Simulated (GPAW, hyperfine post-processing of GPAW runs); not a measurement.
# MnSnO3: isotropic lines and sites in a paramagnetic 119Sn spectrum

Calculated values: DFT, revPBE+U, plane-wave PAW, GPAW setups, collinear spin, scalar-relativistic (GPAW), contact and point-dipole shifts scaled to 298 K with Θ = 0 K (a pure Curie law); spin-only moments, above the ordering temperature.

```cif
data_structure
_symmetry_space_group_name_H-M 'P 1'
_symmetry_Int_Tables_number 1
_cell_length_a 5.3761
_cell_length_b 5.7958
_cell_length_c 6.0702
_cell_angle_alpha 83.201
_cell_angle_beta 75.402
_cell_angle_gamma 76.596
_cell_volume 177.69
loop_
_atom_site_label
_atom_site_type_symbol
_atom_site_fract_x
_atom_site_fract_y
_atom_site_fract_z
_atom_site_occupancy
Sn1 Sn 0.54016 0.76136 0.38593 1
Sn2 Sn 0.45985 0.23864 0.61407 1
Mn3 Mn 0.10223 0.40366 0.22799 1
Mn4 Mn 0.89777 0.59634 0.77201 1
O5 O 0.18716 0.32407 0.89094 1
O6 O 0.24452 0.58285 0.46166 1
O7 O 0.63093 0.88462 0.65386 1
O8 O 0.81284 0.67593 0.10906 1
O9 O 0.75548 0.41715 0.53834 1
O10 O 0.36907 0.11539 0.34614 1
```

119Sn MAS at 7.05 T (112.6 MHz), 40 kHz, 298 K; contact and dipolar shift alone, no orbital or quadrupolar part; lines under 1.5 % of the strongest are left out. Lines of the NMR spectrum (strongest = 100):

```csv
position (ppm),intensity
245628.3,1.8
245983.7,10
246339.0,34
246694.4,100
247049.8,77
247405.1,64
247760.5,41
248115.9,15
248471.2,3.5
```

**Question.** Which lines are isotropic ones rather than spinning sidebands, and which Sn atoms give them?

Sidebands are spaced by 355 ppm (the spinning rate over the resonance of 112.6 MHz). An isotropic line need not be the tallest: it is the area-weighted centre of its own family of sidebands, and the one that stays put when the rate is changed. Isotropic shifts: 247050 ppm for atom 1 and the 1 atom equivalent to it (6 Mn through links of 90 to 95° (2), 104° (2), 129° (2) and 147 to 154° (2)), reduced anisotropy 1119 ppm.

Measured cost: 2 min on 4 MPI ranks of Arm Neoverse V1, shared host (GPAW, SCF, revPBE+U, spin-polarised, MnSnO3, 10 atoms, k-mesh 4×4×3, cutoff 500 eV).

[Logs are printed without paths, hosts, clocks, repeated set-up lines and the standing remarks that a program may print on its own settings, such as how far it seeks lower states.]

[Hosts, paths, dates, database ids (printed as entryN), source tags and the programs' standing remarks are cut or masked in the printed files.]
